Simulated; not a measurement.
**ThCl4 (I4_1/amd):Br_Cl, thermodynamic levels from a 80-atom cell**

Aim: at which Fermi levels does Br_Cl in ThCl4 (I4_1/amd) change its charge? The model is a cell of 80 host atoms with 1 Cl taken out and 1 Br put in.

Calculated with an electronic-structure code; place-levels on PBEsol runs: charge-transition levels and formation energies with image-charge correction and potential alignment at the atomic sites; PAW set soft_1.

### Step 1. The structure

The cell holds 80 atoms: 16 Th, 63 Cl and 1 Br. Cell: a = 14.105 Å, b = 14.105 Å, c = 14.105 Å, α = 106.4°, β = 106.4°, γ = 115.8°. It derives from ThCl4 (space group I4_1/amd). Nearest the centre at fractional (0.621, 0.463, 0.657): Br53 at 0.00 Å, Th72 at 2.71 Å, Th71 at 2.89 Å, Cl59 at 3.13 Å, Cl76 at 3.16 Å, Cl55 at 3.46 Å, Cl58 at 3.46 Å, Cl54 at 3.61 Å.

Structure file:

```xyz
80
Lattice="-8.4479 8.4479 7.4973 8.4479 -8.4479 7.4973 8.4479 8.4479 -7.4973" Properties=species:S:1:pos:R:3 pbc="T T T"
Th    0.0000    4.2239    1.8743
Th    0.0000    0.0000    0.0000
Cl    4.2239   -1.5671    3.2005
Cl    1.5671    0.0000    5.0748
Cl    2.6568    0.0000    0.5482
Cl    0.0000    1.5671    2.4225
Cl    4.2239    2.6568   -1.3261
Cl    5.7911    0.0000    0.5482
Cl    4.2239    1.5671    3.2005
Cl    2.6568    4.2239    1.3261
Th    4.2239    8.4479   -1.8743
Th    4.2239    4.2239   -3.7487
Cl    8.4479    2.6568   -0.5482
Cl    5.7911    4.2239    1.3261
Cl    6.8807    4.2239   -3.2005
Cl    4.2239    5.7911   -1.3261
Cl    8.4479    6.8807   -5.0748
Cl   10.0150    4.2239   -3.2005
Cl    8.4479    5.7911   -0.5482
Cl    6.8807    8.4479   -2.4225
Th    4.2239    0.0000    5.6230
Th    4.2239   -4.2239    3.7487
Cl    8.4479   -5.7911    6.9491
Cl    5.7911   -4.2239    8.8235
Cl    6.8807   -4.2239    4.2969
Cl    4.2239   -2.6568    6.1712
Cl    8.4479   -1.5671    2.4225
Cl   10.0150   -4.2239    4.2969
Cl    8.4479   -2.6568    6.9491
Cl    6.8807    0.0000    5.0748
Th    8.4479    4.2239    1.8743
Th    8.4479    0.0000    0.0000
Cl   12.6718   -1.5671    3.2005
Cl   10.0150    0.0000    5.0748
Cl   11.1046    0.0000    0.5482
Cl    8.4479    1.5671    2.4225
Cl   12.6718    2.6568   -1.3261
Cl   14.2389    0.0000    0.5482
Cl   12.6718    1.5671    3.2005
Cl   11.1046    4.2239    1.3261
Th   -4.2239    8.4479    5.6230
Th   -4.2239    4.2239    3.7487
Cl    0.0000    2.6568    6.9491
Cl   -2.6568    4.2239    8.8235
Cl   -1.5671    4.2239    4.2969
Cl   -4.2239    5.7911    6.1712
Cl    0.0000    6.8807    2.4225
Cl    1.5671    4.2239    4.2969
Cl    0.0000    5.7911    6.9491
Cl   -1.5671    8.4479    5.0748
Th    0.0000   12.6718    1.8743
Th    0.0000    8.4479    0.0000
Br    4.2239    6.8807    3.2005
Cl    1.5671    8.4479    5.0748
Cl    2.6568    8.4479    0.5482
Cl    0.0000   10.0150    2.4225
Cl    4.2239   11.1046   -1.3261
Cl    5.7911    8.4479    0.5482
Cl    4.2239   10.0150    3.2005
Cl    2.6568   12.6718    1.3261
Th    0.0000    4.2239    9.3717
Th    0.0000    0.0000    7.4973
Cl    4.2239   -1.5671   10.6978
Cl    1.5671    0.0000   12.5721
Cl    2.6568    0.0000    8.0455
Cl    0.0000    1.5671    9.9199
Cl    4.2239    2.6568    6.1712
Cl    5.7911    0.0000    8.0455
Cl    4.2239    1.5671   10.6978
Cl    2.6568    4.2239    8.8235
Th    4.2239    8.4479    5.6230
Th    4.2239    4.2239    3.7487
Cl    8.4479    2.6568    6.9491
Cl    5.7911    4.2239    8.8235
Cl    6.8807    4.2239    4.2969
Cl    4.2239    5.7911    6.1712
Cl    8.4479    6.8807    2.4225
Cl   10.0150    4.2239    4.2969
Cl    8.4479    5.7911    6.9491
Cl    6.8807    8.4479    5.0748
```

Screening for the image-charge correction: ε∞ = (4.05, 4.05, 3.65), ε0 = (11.69, 11.69, 6.61), from a response run on this crystal (DFPT, PBEsol) at that run's own cell.

The cell's shortest repeat is 14.1 Å.

### Step 2. Charge states

A transition level is the Fermi level at which two charge states cost the same, so each charge needs its own total energy, at its own relaxed structure.

Each atom starts 0.05 Å or so off its site in a random direction: a symmetric start keeps its symmetry, and would miss off-centre moves and Jahn–Teller distortions. Forces are taken at the zone centre alone. The cell holds 1 electron more than the neutral one, with a uniform background that keeps it neutral on the whole. The electron count is odd, so at least one spin is unpaired; this run locks the moment at 1 μB.

One state's input; the others differ in charge, spin, start and seed, and in occupations where the table says so.

qm1_M1.relax/input.yaml

```yaml
crystal:
  lattice:
    - [-4.22392626, 4.22392626, 3.74866518]
    - [4.22392626, -4.22392626, 3.74866518]
    - [4.22392626, 4.22392626, -3.74866518]
  atoms:
    - { symbol: Th, position: [0.75, 0.25, 0.5] }
    - { symbol: Th, position: [0.0, 0.0, 0.0] }
    - { symbol: Cl, position: [0.241373, 0.92688, 0.314493] }
    - { symbol: Cl, position: [0.67688, 0.862387, 0.185507] }
    - { symbol: Cl, position: [0.07312, 0.387613, 0.314493] }
    - { symbol: Cl, position: [0.508627, 0.32312, 0.185507] }
    - { symbol: Cl, position: [0.137613, 0.32312, 0.814493] }
    - { symbol: Cl, position: [0.07312, 0.758627, 0.685507] }
    - { symbol: Cl, position: [0.612387, 0.92688, 0.685507] }
    - { symbol: Cl, position: [0.67688, 0.491373, 0.814493] }
  supercell: [2, 2, 2]
  defects: [{ substitution: { at: 52, symbol: Br } }]
total_charge: -1
basis:
  ecutwfc: 420
  xc_grid: 2
hamiltonian:
  xc: pbesol
  pseudopotentials: { kind: paw, paw: { folder: soft_1 }, xc_functional: pbe }
kpoints:
  mp_grid: { grid: [1, 1, 1] }
magnetization:
  spin_polarized: true
  initial_magnetization: 1
  spin_locking: { lock_magnetization: hard }
scf:
  occupations: { method: fixed }
  max_iter: 100
output:
  forces: true
  charged_corrections:
    epsilon: [4.05, 4.05, 3.65]
    static_epsilon: [11.69, 11.69, 6.61]
    defect_position: [0.620686, 0.46344, 0.657247]
relax:
  f_tol: 0.02
  max_steps: 60
  random_displacement: { amplitude: 0.05, seed: 7952 }
checkpoint:
  write: "../qm1_M1.relax.run"
  compress: false
  write_wavefunctions: true
  write_every: 100000
```

On the command line:

```
$ dft run input.yaml --threads 8 --pin off --max-ram 17899MiB --backend cpu --events-out ev --progress --plain --runs-dir out
```

The energy is taken again at one point at (¼, ¼, ¼), on the same structure.

The run of this state that the levels use, under PBEsol:

qm1_M1.semi/input.yaml

```yaml
crystal:
  checkpoint: "../qm1_M1.relax.run"
  host: checkpoint
total_charge: -1
basis:
  ecutwfc: 420
  xc_grid: 2
hamiltonian:
  xc: pbesol
  pseudopotentials: { kind: paw, paw: { folder: soft_1 }, xc_functional: pbe }
kpoints:
  mp_grid: { grid: [1, 1, 1], shift: [0.25, 0.25, 0.25] }
magnetization:
  spin_polarized: true
  initial_magnetization: 1
  spin_locking: { lock_magnetization: hard }
scf:
  occupations: { method: fixed }
  max_iter: 100
output:
  forces: true
  charged_corrections:
    epsilon: [4.05, 4.05, 3.65]
    static_epsilon: [11.69, 11.69, 6.61]
    defect_position: [0.620686, 0.46344, 0.657247]
  eigenvalues: true
  eigenstates: { localisation: true }
  populations: true
  efg: {}
  write_density: true
  write_potential: true
  volumetric_format: npy
checkpoint:
  read: "../qm1_M1.relax.run"
  write: "../qm1_M1.semi.run"
  compress: false
  write_wavefunctions: false
  write_every: 100000
```

Relaxations under PBEsol at the zone centre alone; times on 8 threads of Arm Neoverse V2, shared host:

```
charge  moment (μB)  occupations    outcome  steps  largest displacement against the far atoms (Å)     time
    −1            1        fixed  converged      5                                            0.15  2.5 min
     0            0        fixed  converged      6                                            0.15     49 s
    +1            1        fixed  converged      5                                            0.13     91 s
```

Single points under PBEsol at one point at (¼, ¼, ¼); times on 8 threads of Arm Neoverse V2, shared host:

```
charge  moment (μB)  occupations    outcome   time
    −1            1        fixed  converged  4 min
     0            0        fixed  converged   33 s
    +1            1        fixed  converged   97 s
```

Distances (Å) from Br53 to the nearest atoms after relaxation with PBEsol:

```
charge  moment (μB)       1.       2.       3.       4.       5.       6.
    −1            1  Th 2.84  Th 3.02  Cl 3.14  Cl 3.29  Cl 3.40  Cl 3.40
     0            0  Th 2.83  Th 3.02  Cl 3.14  Cl 3.28  Cl 3.41  Cl 3.41
    +1            1  Th 2.87  Th 3.06  Cl 3.14  Cl 3.20  Cl 3.36  Cl 3.37
```

### Step 3. place-levels, PBEsol

A charged cell interacts with its images and the background, and its potential has another zero than the host's. place-levels removes the first by a point-charge model, screened by the static dielectric constant since the ions have relaxed around the charge, and the second by comparing potentials at atoms far from the defect.

The host is a run of the defect-free crystal in the same cutoffs, grids and k-points, so that basis and sampling errors cancel in part in the differences. The host is run in a cell of 10 atoms on a matching mesh. Its band edges are searched through the zone by a band path, so the gap is smaller than, or equal to, that on the mesh. Chemical potentials are energies per atom of Cl (Cl2 molecule) and Br (solid Br2 (Cmce)), run with the same functional and cutoff.

levels.semi.yaml

```yaml
host:
  run: host.semi.run
states: [qm1_M1.semi.run, q0.semi.run, qp1_M1.semi.run]
geometry_from:
  qm1_M1.semi.run: qm1_M1.relax.run
  q0.semi.run: q0.relax.run
  qp1_M1.semi.run: qp1_M1.relax.run
  host.semi.run: host.relax.run
chemical_potentials:
  Cl:
    energy: -1060.712045
    dataset: "<sha256 of the dataset>"
  Br:
    energy: -2736.484622
    dataset: "<sha256 of the dataset>"
```

On the command line:

```
$ dft place-levels levels.semi.yaml -- --threads 8 --pin off --max-ram 17899MiB
```

Numbers of over 12 decimals in the logs are rounded to 6 here.

The log of the run:

```text
[... repeated set-up lines and file paths are left out, and long positions are rounded to six places ...]
(+1/0) 0.000 eV above the valence edge (-0.271 eV without the band-filling correction), 3.729 eV under the conduction edge
(0/-1) 3.729 eV above the valence edge (+3.880 eV without the band-filling correction), 0.000 eV under the conduction edge
formation energy of charge +1: +0.688 eV with the Fermi level at the valence edge
formation energy of charge 0: +0.688 eV with the Fermi level at the valence edge
formation energy of charge -1: +4.416 eV with the Fermi level at the valence edge
  edges by pbesol, gap 3.729 eV; the host is sampled to repeats of 22.59 Å
  the defect's cells are sampled to repeats of 22.59 Å, like sampling
  charge +1: -278730.5175 eV with its correction of +0.150 eV, at epsilon [11.69, 11.69, 6.61], aligned at sites: -0.0165 eV, mean over 29 atomic sites at or beyond 7.05 Å from the defect at [0.6207, 0.4634, 0.6572], with +0.002450 for the charge's moments [...]
  charge 0: +0.000 eV for its dipole among its images, +0.000 omitted
  charge -1: -278718.5696 eV with its correction of +0.030 eV, at epsilon [11.69, 11.69, 6.61], aligned at sites: +0.1370 eV, mean over 29 atomic sites at or beyond 7.05 Å from the defect at [0.6207, 0.4634, 0.6572], with +0.000000 for the charge's moments [...]
  of states[2] (qp1_M1.semi.run): how wide its charge is, is not read beside other atoms or cores, and a band state would take no correction. [...]
  of states[1] (q0.semi.run): its displacements don't fall off away from the defect: farther atoms stand 0.021 Å off the host's places. [...]
  of states[0] (qm1_M1.semi.run): how wide its charge is, is not read beside other atoms or cores, and a band state would take no correction. [...]
```

Elapsed: 0.19 s, on 8 threads of Arm Neoverse V2, shared host.

Levels between the charges placed, in eV above the valence top:

```
        gap (eV)  (+1/0)  (0/−1)
PBEsol      3.73    0.00    3.73
```

Corrections by state:

```
charge  moment (μB)  image terms and alignment (eV)  band filling (eV)                                 ε used  over the lowest of its charge, as the program ranks them, band filling apart (eV)
    +1          1.0                           0.150             -0.271  principal values (6.61, 11.69, 11.69)                                                                              0.000
     0          0.0                           0.000                  -                                      -                                                                              0.000
    −1          1.0                           0.030             -0.151  principal values (6.61, 11.69, 11.69)                                                                              0.000
```

From the program's caveats on the states, each cut to its opening words:

- charge +1 (1 μB), −1 (1 μB): how wide its charge is, is not read beside other atoms or cores, and a band state would take no correction
- charge +1 (1 μB): a band-filling correction moves a carrier to the host's band edge, which changes its energy by -0.271 eV
- charge +1 (1 μB): the host's ions (past the first shell or, of a walk that freed a part, those that it held) aren't shown at rest: they stand up to 0.107 Å off their sites, 0.29 [...]
- charge +1 (1 μB): its displacements don't fall off away from the defect: farther atoms stand 0.013 Å off the host's places
- charge 0: its displacements don't fall off away from the defect: farther atoms stand 0.021 Å off the host's places
- charge −1 (1 μB): a band-filling correction moves a carrier to the host's band edge, which changes its energy by -0.151 eV
- charge −1 (1 μB): its displacements don't fall off away from the defect: farther atoms stand 0.019 Å off the host's places

Formation energies (eV), elemental references (Δμ(Cl) = 0.00 eV, Δμ(Br) = 0.00 eV):

```
charge  Fermi level at the valence top  at the conduction bottom
    +1                            0.69                      4.42
     0                            0.69                      0.69
    −1                            4.42                      0.69
```

### Step 4. Summary of results

- gap of the host: 3.73 eV (PBEsol)
- level (plus 1/0): 0.00 eV above the valence top (-0.27 eV above the valence top without the band-filling term)
- level (0/minus 1): 3.73 eV above the valence top, at the conduction bottom (3.88 eV above the valence top without the band-filling term)
- lowest of the charges placed, just above the valence top (0.02 eV): 0
- lowest of the charges placed, just below the conduction bottom (0.02 eV): 0
- lowest formation energy at mid-gap of the charges run, elemental references: 0.69 eV

Of the charges placed (−1, 0 and +1), 0 is the lowest from 0.02 eV above the valence top to 0.02 eV below the conduction bottom, a gap of 3.73 eV. States placed: +1 at 1 μB; 0 at 0 μB; −1 at 1 μB. Other spin states or structures, where not listed, weren't placed. The program finds carriers beyond a band edge of the host and adds a band-filling term at charge −1 (-0.15 eV) and +1 (-0.27 eV); steps to such a charge show no bound level, and a defect level inside a band would be read the same way. Br is taken at its element; compounds, which aren't counted here, bound the chemical potentials and would shift these formation energies. Keep in mind: one k-point off the zone centre stands for the whole zone; PBEsol makes the gap too small and tends to spread out bound carriers; where a gas molecule sets a chemical potential or the host's formation energy, its binding is uncorrected; spin–orbit coupling, which can matter with heavy atoms, is left out; force components of up to 0.34 eV/Å remain in a run at the final settings.

[Logs are printed without paths, hosts, clocks, repeated set-up lines and the standing remarks that a program may print on its own settings, such as how far it seeks lower states.]

[Hosts, paths, dates, database ids (printed as entryN), source tags and the programs' standing remarks are cut or masked in the printed files.]

[Where a table of states has a column of steps, it counts the stored structures, which are thinned; the runs took as many ionic steps or more.]

[A defect's name tells the site on which it was built; relaxed atoms can leave that site.]

[For some hosts the program warned that the k-mesh of the response run may be too coarse for force constants and the static dielectric constant; such warnings are not shown here.]
